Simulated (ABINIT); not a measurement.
# A GW run on MgO (P6_3mc) in ABINIT, with inputs changed

A base run on MgO (P6_3mc), then changed inputs.

Main program and level: ABINIT 10.8.3; PBEsol and many-body steps on it, plane waves.

This is a report of a sequence of runs, with most program output left out.

### 1. Set-up

It takes space group P6_3mc (No. 186, hexagonal). Conventional cell: a = 3.308 Å, b = 3.308 Å, c = 4.983 Å, α = 90.00°, β = 90.00°, γ = 120.00°. Nearest to Mg lie 4 O at 1.97 to 1.99 Å. Nearest to O lie 4 Mg at 1.97 to 1.99 Å. Farther neighbours and most contacts between anions are not listed.

The cell and positions are those that the Materials Project relaxed with its own functionals (PBE, PBE+U or r2SCAN), kept fixed. This is not the form that MgO usually takes at ambient conditions.

### 2. Screening, 3×3×2 mesh, 81 bands, screening to 152.4 eV

This step: ABINIT 10.8.3; RPA screening on PBEsol, plane waves, norm-conserving pseudopotentials.

The RPA dielectric matrix is built and inverted for each q.

The input, run.abi:

```
acell 3*1.0 Angstrom
rprim 
  3.307786986490 0.000000000027 0.000000000000
  -1.653893493269 2.864627560595 0.000000000000
  0.000000000000 0.000000000000 4.982881670000
ntypat 2
znucl 12 8
natom 4
typat 1 1 2 2
xred 
  0.333333333333 0.666666666667 0.002159740000
  0.666666666667 0.333333333333 0.502159740000
  0.333333333333 0.666666666667 0.402440260000
  0.666666666667 0.333333333333 0.902440260000
pp_dirpath "pseudos"
pseudos "Mg.upf, O.upf"
ecut 38
ngkpt 3 3 2
nshiftk 1
shiftk 0 0 0
kptopt 1
chksymbreak 0
istwfk *1
occopt 1
irdwfk 1
optdriver 3
nband 81
ecuteps 5.6
inclvkb 2
awtr 1
symchi 1
indata_prefix "in"
outdata_prefix "out"
tmpdata_prefix "tmp"
```

Command:

```sh
> OMP_NUM_THREADS=1 mpirun -n 4 abinit run.abi > log
```

Run time: 8.8 s. Hardware: 4 MPI ranks of Arm Neoverse V2, shared host; peak memory 0.59 GiB; 35 s of CPU time.

This step gave:

| Item | Value |
| --- | --- |
| ε∞ with local fields, on this mesh, along the program's q direction | 3.151 |
| the same without local fields | 3.396 |
| plasma frequency | 30.57 eV |
| plane waves in the screening matrix | 197 |

Local fields lower ε∞ by 7 %. On a Γ-centred mesh this coarse the value itself is usually too large, while a short band sum pulls it down.

### 3. Base

The self-energy is evaluated for the states that the input lists, and the levels follow from it, in one-shot runs by the linearised quasiparticle equation.

This step: G0W0 on PBEsol, plane waves, norm-conserving pseudopotentials.

Edit run.abi of step 2 so:

```diff
@@ -25,8 +25,15 @@
 irdwfk 1
-optdriver 3
+optdriver 4
 nband 81
+gwcalctyp 0
+ecutsigx 38
+symsigma 1
+nkptgw 1
+kptgw 
+  0.0000000000 0.0000000000 0.0000000000
+bdgw 
+  14 18
 ecuteps 5.6
-inclvkb 2
-awtr 1
-symchi 1
+irdscr 1
+ppmodel 1
 indata_prefix "in"
```

It took 3 s on 4 MPI ranks; peak memory 0.14 GiB; 12 s of CPU time.

This step gave:

```yaml
g0w0_gap_on_the_points_computed: 5.343 eV
starting_gap_on_the_mesh: 3.365 eV
k_of_the_valence_top: 0, 0, 0
k_of_the_conduction_bottom: 0, 0, 0
z_at_the_valence_top: 0.791
z_at_the_conduction_bottom: 0.853
least_direct_g0w0_gap_on_the_computed_points: 5.343 eV
```

The gap on the mesh goes from 3.36 eV to 5.34 eV, a correction of +1.98 eV.

### 4. Coulomb singularity

Edit run.abi of step 3 so:

```diff
@@ -38,2 +38,3 @@
 ppmodel 1
+gw_icutcoul 7
 indata_prefix "in"
```

Wall time 2.9 s (4 MPI ranks); peak memory 0.14 GiB.

This step gave:

- G0W0 gap on the points computed: 5.371 eV
- starting gap on the mesh: 3.365 eV
- k of the valence top: 0, 0, 0
- k of the conduction bottom: 0, 0, 0
- Z at the valence top: 0.789
- Z at the conduction bottom: 0.851
- least direct G0W0 gap on the computed points: 5.371 eV

Against G0W0 in ABINIT (3×3×2 mesh, 81 bands, screening to 152.4 eV, Godby-Needs plasmon pole), the gap moves by +0.028 eV.

### 5. The runs together

Times are wall times on 4 MPI ranks of Arm Neoverse V2, shared host, good to a factor of about two. A run's time includes the screening step that it read.

```tsv
run	mesh	bands	screening cutoff (eV)	DFT gap (eV)	gap on the mesh (eV)	direct (eV)	ε∞ used	time
base	3×3×2	81	152.4	3.365	5.343	5.343	3.15	12 s
Coulomb singularity	3×3×2	81	152.4	3.365	5.371	5.371	3.15	12 s
```

### 6. Outcome

```json
{
  "base": "5.343 eV",
  "Coulomb singularity": "5.371 eV",
  "known limits": "not at the basis limit; coarse k mesh"
}
```

Coulomb singularity: +0.028 eV against base (keys changed: gw_icutcoul). Bands and cutoff are finite, so the gap is not at the basis limit. The miss can reach some tenths of an eV and take either sign; the mesh is an error of its own. In the G0W0 runs levels were corrected at 1 k point alone, so a gap called «on the mesh» is the least over those, and an edge elsewhere would be missed. The 3×3×2 mesh is coarse for this cell, which bears on the long-range parts of exchange and screening.

[Paths, hosts, dates, memory and timing lines, banners, echoed tables and standing remarks are left out of the program output.]

[Logs are printed without paths, hosts, clocks, repeated set-up lines and the standing remarks that a program may print on its own settings, such as how far it seeks lower states.]

[Runs of the session that timed out or met a known fault of the program may be left out.]

[Hosts, paths, dates, database ids (printed as entryN), source tags and the programs' standing remarks are cut or masked in the printed files.]

[G0W0 gaps are taken among the corrected bands and points alone; a level outside them can change the order at an edge.]

[Where the unnamed code stands beside ABINIT at settings called matched, ABINIT's density can come from a denser mesh and the files from another edition; pairs whose starting gaps differed by over 0.03 eV were left out, so agreement reads better than it is.]
